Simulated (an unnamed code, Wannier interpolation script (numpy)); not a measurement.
# Strain and the Hall conductivities of InPd, part 2 of 2

How sensitive is the Hall response of InPd to the lattice?

unnamed code; PBE, plane waves, spinors with spin–orbit coupling; Wannier interpolation.

So far. Step 6 (Overlaps and projections): The run wrote the overlaps, projections and energies for the next step. Step 8 (SCF on spinors, the unnamed code): The run, held to time reversal, converged; its Fermi energy lies at 18.43 eV on this program's zero.

## Step 9: Overlaps and projections

Level of this step: PBE plane-wave DFT on spinors with spin-orbit coupling, PAW potentials; Wannier functions (unnamed code).

The Wannier step is made anew for this run.

Trial orbitals: In 5s, In 5p, Pd 5s, Pd 5p and Pd 4d (26 spinor functions). The windows are counted from the Fermi energy of the run before: outer to 38.4 eV above it, frozen to 3.0 eV.

input.yaml reads:

```yaml
crystal:
  lattice:
    - [3.20509288, 0.0, 0.0]
    - [0.0, 3.20509288, 0.0]
    - [0.0, 0.0, 3.20509288]
  atoms:
    - { symbol: In, position: [0.0, 0.0, 0.0] }
    - { symbol: Pd, position: [0.5, 0.5, 0.5] }
kpoints:
  mp_grid: { grid: [7, 7, 7] }
scf:
  occupations: { method: fermi_dirac, width: 0.05 }
  n_extra_bands: 15
  max_iter: 120
hamiltonian:
  xc: pbe
magnetization:
  noncollinear: true
  spin_orbit: true
checkpoint:
  read: ck
output:
  wannier:
    kmesh: [4, 4, 4]
    projections:
      - { species: In, l: s, shell: 5 }
      - { species: In, l: p, shell: 5 }
      - { species: Pd, l: s, shell: 5 }
      - { species: Pd, l: p, shell: 5 }
      - { species: Pd, l: d, shell: 4 }
    seedname: w
    disentanglement: { window: [7.4, 56.88], frozen_window: [7.4, 21.43] }
```

Started as:

```sh
$ dft run input.yaml --threads 2 --pin off --max-ram 5120MiB --backend cpu --events-out ev --progress --plain --runs-dir out
```

Numbers of over 12 decimals in the logs are rounded to 6 here.

Log:

```text
[...]
Crystal: 2 atoms, lattice volume = 32.925 Å³
Basis set: ecut = 420 eV, 619 PW (Γ)
Bands: 46, of which v1, the nominal top of the filled ones, is band 31 counted from 1 (30 counted from 0)
Symmetry: 48 space group operations + 48 with time reversal
[...]
k-points: 20 of 343
Projection manifold: j_resolved (fully-relativistic pseudo-atomic orbitals)
[...]
k-point 0: bands = [... 27 lower, 15.6234, 15.9076, 15.9076, 21.9388, 21.9388, 22.7167, 22.7167, 22.7167, ... 11 higher]
  k-point 1: bands = [... 27 lower, 15.4838, 15.7762, 15.7762, 20.5828, 20.5828, 22.9106, 22.9106, 23.4012, ... 11 higher]
  k-point 2: bands = [... 27 lower, 15.0598, 15.6828, 15.6828, 18.1191, 18.1191, 24.6358, 24.6358, 25.1649, ... 11 higher]
  k-point 19: bands = [... 27 lower, 16.1973, 18.5889, 18.5889, 19.8462, 19.8462, 21.3007, 21.3007, 21.4665, ... 11 higher]
[key lines of the parts left out:]
SCF converged after 3 iterations
Magnetization: |M| = 0.0000 μB,  M = (+0.0000, +0.0000, +0.0000) μB
Free energy (F): -12575.546386 eV
Fermi energy:    18.430747 eV
```

It took 18 s on 2 threads of Arm Neoverse V1, shared host; peak memory 0.56 GiB; 34 s of CPU time.

The run warns that some states missed the solver's threshold; the test on the path below shows whether that reached the model.

The run wrote the overlaps, projections and energies for the next step.

## Step 10: Interpolation on dense meshes

The script again builds its own model from the overlaps and sums it.

berry.in reads:

```
seed = w
model = projections
fermi_energy = 18.43080
temperature = 300
threads = 2
electrons = 13
meshes = 24 24 24  52 52 52  80 80 80
reduce_mesh = true
outer_window = 7.4 56.63
frozen_window = 7.4 21.43
subspace_iterations = 15
spread_steps = 150
start = atomic
broadening = 0.2
bands_file = bands.tsv
path = 0 0 0  0 0.5 0  0.5 0.5 0  0 0 0  0.5 0.5 0.5  0 0.5 0
check_window = 1.5
```

Started as:

```sh
$ python berry.py berry.in
```

Log:

```text
Wannier interpolation of Berry-phase quantities

 bands 88, functions 26, k-points 64 (4 4 4), neighbours 6
 states in the outer window: 60 to 66; frozen: 12 to 18
 subspace: Omega_I = 22.4241 A^2 after 15 iterations; least singular value of the projections 6.20e-02; spread descent 27 steps; share on the trial orbitals 0.9830
 total spread 36.2807 A^2
   n      centre (A)                     spread (A^2)
   1    0.0000    0.0000    0.0000     1.5765
   2    0.0000    0.0000    0.0000     1.5765
   3    0.0000    0.0000    0.0000     1.6745
   4    0.0000    0.0000    0.0000     1.6745
   5    0.0000    0.0000    0.0000     1.6746
   6    0.0000    0.0000    0.0000     1.6746
[...]
sums are averaged over 96 operations of the point group (48 with time reversal)
 Fermi level of the model for 13 electrons at 300 K: 18.1261 eV (-305 meV from the typed one)

 bands on the path within 1.5 eV of the Fermi level: miss against the run's own, r.m.s. 56.1 meV, largest 212 meV (216 levels)
 model ready after 6 s

 anomalous Hall conductivity at the Fermi level (S/cm)
   mesh            T = 0: yz          zx          xy    |  T: yz          zx          xy       seconds   points summed
   24   24   24          0.0         0.0         0.0  |         0.0         0.0         0.0       8.8     13824
   52   52   52          0.0         0.0         0.0  |         0.0         0.0         0.0       3.5      5376
   80   80   80          0.0         0.0         0.0  |         0.0         0.0         0.0      11.4     18304
 mesh 24 24 24: spin Hall z:xy x:yz y:zx      45.9      45.9      45.9; orbital     361.2     361.2     361.2; Nernst   0.000   0.000   0.000
 mesh 52 52 52: spin Hall z:xy x:yz y:zx      23.5      23.5      23.5; orbital     584.3     584.3     584.3; Nernst   0.000   0.000   0.000
 mesh 80 80 80: spin Hall z:xy x:yz y:zx      35.6      35.6      35.6; orbital     461.4     461.4     461.4; Nernst   0.000   0.000   0.000
 largest part removed by the averaging on the shifted mesh 24 24 24 (noise of model and mesh): ahc 0, shc 33, ohc 258

 at the Fermi level, T = 300 K: states below 13.001, density of states 0.660 /eV a cell
[...]
plasma energies xx yy zz (eV):    7.836    7.836    7.836
[...]
spin Hall conductivity ((hbar/e) S/cm); rows current, columns field
   x         0.0        0.0        0.0
             0.0        0.0       35.6
             0.0      -35.6        0.0
   y         0.0        0.0      -35.6
             0.0        0.0        0.0
            35.6        0.0        0.0
   z         0.0       35.6        0.0
           -35.6        0.0        0.0
             0.0        0.0        0.0
 orbital (atom-centred) Hall conductivity ((hbar/e) S/cm); rows current, columns field
   x         0.0        0.0        0.0
             0.0        0.0      461.4
             0.0     -461.4        0.0
   y         0.0        0.0     -461.4
             0.0        0.0        0.0
           461.4        0.0        0.0
   z         0.0      461.4        0.0
          -461.4        0.0        0.0
             0.0        0.0        0.0
[...]
done after 30 s
```

Wall time 30 s (2 threads); peak memory 0.28 GiB; 55 s of CPU time.

The model misses the run's bands near the Fermi energy by more than 50 meV r.m.s. or 400 meV, so its sums are not taken as properties.

This step gave:

| Item | Value |
| --- | --- |
| least singular value of the projections | 0.06200 |
| miss along the path near the Fermi energy, r.m.s. | 0.05608 eV |
| miss along the path near the Fermi energy, largest | 0.2122 eV |

## Step 11: Outcome

```json
{
  "comparison": "none obtained"
}
```

What this shows: Fewer than two runs gave values that stand (unstrained: the model missed its limits, volume strain -0.030: the model missed its limits and volume strain -0.060: the model missed its limits), so the series gives no comparison.

[Logs and program files are shortened in this print: banners, set-up blocks, solver, clock and traceback lines can be left out without a mark of their own.]

[Logs are printed without paths, hosts, clocks, repeated set-up lines and the standing remarks that a program may print on its own settings, such as how far it seeks lower states.]

[Hosts, paths, dates, database ids (printed as entryN), source tags and the programs' standing remarks are cut or masked in the printed files.]

[Where a cell is said to come from a database of computed structures, the database is the Materials Project.]

[Lattice constants of own cells that a recipe calls measured were typed without a cited source.]
